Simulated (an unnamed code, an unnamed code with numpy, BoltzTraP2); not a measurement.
# ZnCdS2: band edges, effective masses and transport, part 3 of 4

How do electrons and holes move in ZnCdS2? Find the band edges, their curvature and the transport coefficients against doping.

unnamed code; DFT LDA, scalar-relativistic, plane waves, PAW.

So far, gap on the ground-state mesh (eV): step 2 (a first look on a coarse mesh) 1.05; step 3 (relaxing the structure) 1.30; step 5 (tighter thresholds) 1.30; step 7 (effective masses) 1.30.

## 8. Transport from the interpolated bands

The bands are interpolated by star functions and summed on a fine mesh. With rigid bands and one relaxation time τ, the Seebeck coefficient is free of τ and the conductivities scale with it.

This step: DFT LDA, scalar-relativistic, plane waves, PAW (unnamed code with numpy post-processing).

This step gave:

```
hole density-of-states mass at 300 K     : 1.74 m_e, all valleys
electron density-of-states mass at 300 K : 0.143 m_e, all valleys; rough where light
gap used                                 : 1.298 eV
```

Rigid bands, constant relaxation time; rows that the mesh does not resolve are left out; y agrees with x. Transport, by row, the first 40 of 44 rows:

```
T (K)  doping (cm^-3, + holes)  mu - E_VBM (eV)  S x (uV/K)  S z (uV/K)  sigma/tau x (1/(Ω m s))  sigma/tau z (1/(Ω m s))  kappa_e/tau x (W/(m K s))  kappa_e/tau z (W/(m K s))  S² sigma/tau x (W/(m K² s))  S² sigma/tau z (W/(m K² s))  R_H, B along z (cm³/C)  Lorenz number (1e-8 V²/K²)  conductivity mass (m_e)  minority/majority carriers  mean S with tau ~ 1/DOS (uV/K)
  300                 -1.00e21            2.527        -9.5        -6.7                  5.55e19                  5.91e19                    4.07e14                    4.31e14                       5.04e9                       2.68e9                -0.00619                        2.44                    0.497                    2.10e-44                             6.6
  300                 -3.00e20             2.03       -14.8       -14.3                  2.57e19                  2.92e19                    1.87e14                    2.14e14                       5.63e9                       5.97e9                 -0.0208                        2.43                    0.314                    1.50e-35                             0.7
  300                 -1.00e20            1.719       -25.8       -25.3                  1.16e19                  1.31e19                    8.34e13                    9.32e13                       7.66e9                       8.35e9                 -0.0627                         2.4                    0.234                    7.70e-30                              -8
  300                 -3.00e19            1.511       -49.9       -50.6                  4.28e18                  4.77e18                    3.02e13                    3.37e13                      1.07e10                      1.22e10                  -0.209                        2.35                     0.19                    8.00e-26                           -18.9
  300                 -1.00e18            1.296      -246.6      -248.9                  1.79e17                  1.93e17                    1.02e12                    1.10e12                      1.09e10                      1.20e10                   -6.26                        1.89                    0.153                    9.60e-21                          -192.6
  300                 -1.00e17            1.231      -439.1        -442                  1.81e16                  1.94e16                    1.00e11                    1.08e11                       3.50e9                       3.80e9                   -62.7                        1.85                    0.152                    1.20e-18                          -382.6
  300                  1.00e17           0.1643       764.4       762.2                  3.03e15                  1.64e15                    1.65e10                     9.03e9                       1.77e9                       9.55e8                     169                        1.82                      1.1                    1.20e-18                           718.7
  300                  1.00e18           0.1046       566.1       563.9                  3.03e16                  1.64e16                    1.65e11                    9.03e10                       9.70e9                       5.22e9                    16.9                        1.82                      1.1                    1.20e-20                           520.4
  300                  3.00e18           0.0759       471.6       469.5                  9.09e16                  4.93e16                    4.95e11                    2.71e11                      2.02e10                      1.09e10                    5.62                        1.82                      1.1                    1.30e-21                           426.1
  300                  1.00e19           0.0437       368.6       366.7                  3.03e17                  1.64e17                    1.66e12                    9.08e11                      4.12e10                      2.21e10                    1.67                        1.83                      1.1                    1.20e-22                           323.7
  300                  3.00e19           0.0122         276       274.7                  9.11e17                  4.92e17                    5.06e12                    2.75e12                      6.94e10                      3.71e10                   0.545                        1.86                      1.1                    1.10e-23                           232.6
  300                  1.00e20          -0.0296       179.8       179.7                  3.04e18                  1.63e18                    1.77e13                    9.46e12                      9.81e10                      5.27e10                   0.152                        1.94                      1.1                    6.80e-25                           140.3
  300                  3.00e20           -0.086       105.7       105.3                  8.91e18                  4.80e18                    5.67e13                    2.98e13                      9.96e10                      5.32e10                  0.0425                        2.11                     1.12                    2.60e-26                              72
  300                  1.00e21          -0.1962        54.6        48.4                  2.74e19                  1.42e19                    1.95e14                    9.88e13                      8.17e10                      3.34e10                 0.00891                        2.36                     1.22                    1.10e-28                            23.2
  600                 -3.00e20            2.024         -29       -29.2                  2.55e19                  2.90e19                    3.68e14                    4.17e14                      2.15e10                      2.47e10                  -0.021                         2.4                    0.317                    5.60e-18                            -0.9
  600                 -1.00e20             1.71       -50.4         -51                  1.14e19                  1.28e19                    1.58e14                    1.79e14                      2.88e10                      3.33e10                  -0.063                        2.32                    0.238                    7.20e-15                           -18.5
  600                 -3.00e19            1.497       -95.2       -96.1                  4.15e18                  4.63e18                    5.38e13                    6.00e13                      3.77e10                      4.28e10                   -0.21                        2.16                    0.196                    1.50e-12                             -48
  600                 -1.00e19             1.38        -159      -160.6                  1.53e18                  1.69e18                    1.83e13                    2.03e13                      3.87e10                      4.35e10                  -0.632                           2                    0.178                    4.30e-11                           -97.3
  600                 -3.00e18            1.293      -248.5      -250.4                  4.81e17                  5.28e17                    5.45e12                    6.02e12                      2.97e10                      3.31e10                   -2.11                        1.89                     0.17                    7.80e-10                          -183.3
  600                 -1.00e18            1.228      -338.6      -340.6                  1.63e17                  1.78e17                    1.81e12                    1.99e12                      1.87e10                      2.07e10                   -6.32                        1.85                    0.168                     8.20e-9                          -272.6
  600                 -1.00e17            1.105      -534.9        -537                  1.64e16                  1.79e16                    1.80e11                    1.99e11                       4.70e9                       5.17e9                   -63.2                        1.84                    0.167                     8.70e-7                          -468.4
  600                  1.00e17           0.3841       855.3       851.9                  2.92e15                  1.56e15                    3.31e10                    1.70e10                       2.14e9                       1.13e9                     132                        1.87                     1.14                     8.80e-7                           801.9
  600                  1.00e18            0.265         657       653.5                  2.92e16                  1.56e16                    3.30e11                    1.70e11                      1.26e10                       6.66e9                    13.2                        1.87                     1.14                     8.80e-9                           604.2
  600                  3.00e18           0.2079       562.4         559                  8.77e16                  4.68e16                    9.91e11                    5.09e11                      2.77e10                      1.46e10                     4.4                        1.87                     1.14                    9.70e-10                           509.7
  600                  1.00e19            0.145         459       455.5                  2.92e17                  1.56e17                    3.31e12                    1.70e12                      6.16e10                      3.23e10                    1.32                        1.87                     1.14                    8.60e-11                           406.4
  600                  3.00e19           0.0861       365.3       361.8                  8.75e17                  4.66e17                    9.97e12                    5.12e12                      1.17e11                      6.10e10                   0.433                        1.88                     1.14                    9.20e-12                             313
  600                  1.00e20           0.0166         265       261.4                  2.90e18                  1.54e18                    3.37e13                    1.73e13                      2.04e11                      1.05e11                   0.125                        1.92                     1.15                    7.20e-13                           213.4
  600                  3.00e20          -0.0598       180.2       175.7                  8.55e18                  4.51e18                    1.04e14                    5.34e13                      2.78e11                      1.39e11                  0.0376                        2.02                     1.17                    5.50e-14                           129.9
  600                  1.00e21          -0.1815       106.7       101.6                  2.69e19                  1.37e19                    3.59e14                    1.87e14                      3.06e11                      1.41e11                 0.00894                        2.23                     1.25                    1.60e-15                            59.4
  900                 -3.00e20            2.013       -43.8       -43.5                  2.51e19                  2.86e19                    5.34e14                    5.99e14                      4.82e10                      5.41e10                 -0.0211                        2.35                    0.322                    5.80e-12                            -3.2
  900                 -1.00e20            1.696       -74.9       -75.8                  1.11e19                  1.25e19                    2.21e14                    2.49e14                      6.21e10                      7.16e10                 -0.0636                        2.22                    0.244                     1.00e-9                           -30.3
  900                 -3.00e19            1.474      -134.3      -135.4                  3.96e18                  4.42e18                    7.28e13                    8.14e13                      7.15e10                      8.12e10                  -0.212                        2.04                    0.205                     6.00e-8                           -76.7
  900                 -1.00e19             1.34        -209      -210.6                  1.43e18                  1.58e18                    2.47e13                    2.75e13                      6.25e10                      7.03e10                  -0.638                        1.92                     0.19                     1.00e-6                          -142.2
  900                 -3.00e18            1.228      -304.3      -306.1                  4.44e17                  4.90e17                    7.43e12                    8.26e12                      4.11e10                      4.60e10                   -2.13                        1.86                    0.184                     1.40e-5                          -234.6
  900                 -1.00e18            1.137      -396.3      -398.2                  1.50e17                  1.65e17                    2.49e12                    2.76e12                      2.35e10                      2.62e10                   -6.38                        1.85                    0.182                     1.40e-4                          -325.9
  900                 -1.00e17           0.9568      -587.5        -592                  1.53e16                  1.68e16                    3.77e11                    3.45e11                       5.28e9                       5.90e9                   -62.6                        2.58                    0.181                       0.014                          -521.5
  900                  1.00e17           0.6259       780.7       652.1                  3.05e15                  1.72e15                    6.83e11                    6.74e11                       1.86e9                       7.33e8                    73.8                        28.9                      1.1                       0.014                          -532.3
  900                  1.00e18           0.4484       713.9       709.2                  2.80e16                  1.47e16                    5.51e11                    3.34e11                      1.43e10                       7.38e9                    11.2                        2.26                      1.2                     1.40e-4                           589.8
  900                  3.00e18            0.363       620.6       617.3                  8.39e16                  4.40e16                    1.47e12                    7.99e11                      3.23e10                      1.67e10                    3.75                        1.96                      1.2                     1.60e-5                             554
  900                  1.00e19           0.2691       517.3       514.1                  2.80e17                  1.46e17                    4.83e12                    2.59e12                      7.48e10                      3.87e10                    1.12                        1.93                      1.2                     1.40e-6                           457.5
```

Mean of the diagonal. The Seebeck coefficient by p-type doping:

```
p-type doping (cm^-3)  300 K (μV/K)  600 K (μV/K)  900 K (μV/K)
               1.0e17           764           854           738
               1.0e18           565           656           712
               3.0e18           471           561           620
               1.0e19           368           458           516
               3.0e19           276           364           422
               1.0e20           180           264           321
               3.0e20           106           179           232
               1.0e21          52.5           105           148
```

The density of states has structure finer than the step of the table below, so its rows give means over 0.2 eV, whole bins alone (the curve runs from -1.5 to 2.78 eV). Peaks (eV: height): -1.46: 6.26.

Density of states against energy, zero at the valence-band maximum; means over each step:

energy (eV), density of states (states/eV/cell) and a bar:
```
     -1.4       4.52 ##############################
     -1.2       3.53 #######################
     -1.0       2.81 ###################
     -0.8       2.01 #############
     -0.6       1.52 ##########
     -0.4       1.24 ########
     -0.2       0.72 #####
      0.0       0.14 #
      0.2       0.00 
      0.4       0.00 
      0.6       0.00 
      0.8       0.00 
      1.0       0.00 
      1.2       0.00 
      1.4       0.01 
      1.6       0.03 
      1.8       0.05 
      2.0       0.07 
      2.2       0.10 #
      2.4       0.14 #
      2.6       0.22 #
```

Settings: bands on 18×18×10 points, 1872 star functions (5 a point), sums on 99×99×50; no shift of the gap.

The thermal density-of-states mass of electrons, 0.14 mₑ, agrees with 0.14 mₑ from the curvature and the valley count.

Wall times in the study that this comes from, which may hold more runs than are used here (unnamed code, LDA, ZnCdS2, 4 atoms, cutoff 420 eV), all on 2 threads of Intel Xeon 6975P-C (Granite Rapids), shared host:

| run | k-mesh | dense mesh | runs | wall time |
| --- | --- | --- | --- | --- |
| SCF | 6×6×4 | – | 1 | 2.5 s |
| cell relaxation | 9×9×4 | – | 3 | 9.1 to 22 s each |
| SCF | 9×9×4 | – | 1 | 13 s |
| SCF, dense-mesh levels and bands, from a saved state | 9×9×4 | 18×18×10 | 1 | 27 s |
| SCF and states at listed k-points, from a saved state | 9×9×4 | – | 1 | 11 s |

[end of part 3 of 4]

[Launcher and loader lines and one remark on files are left out of these logs.]

[Logs are printed without paths, hosts, clocks, repeated set-up lines and the standing remarks that a program may print on its own settings, such as how far it seeks lower states.]

[Hosts, paths, dates, database ids (printed as entryN), source tags and the programs' standing remarks are cut or masked in the printed files.]
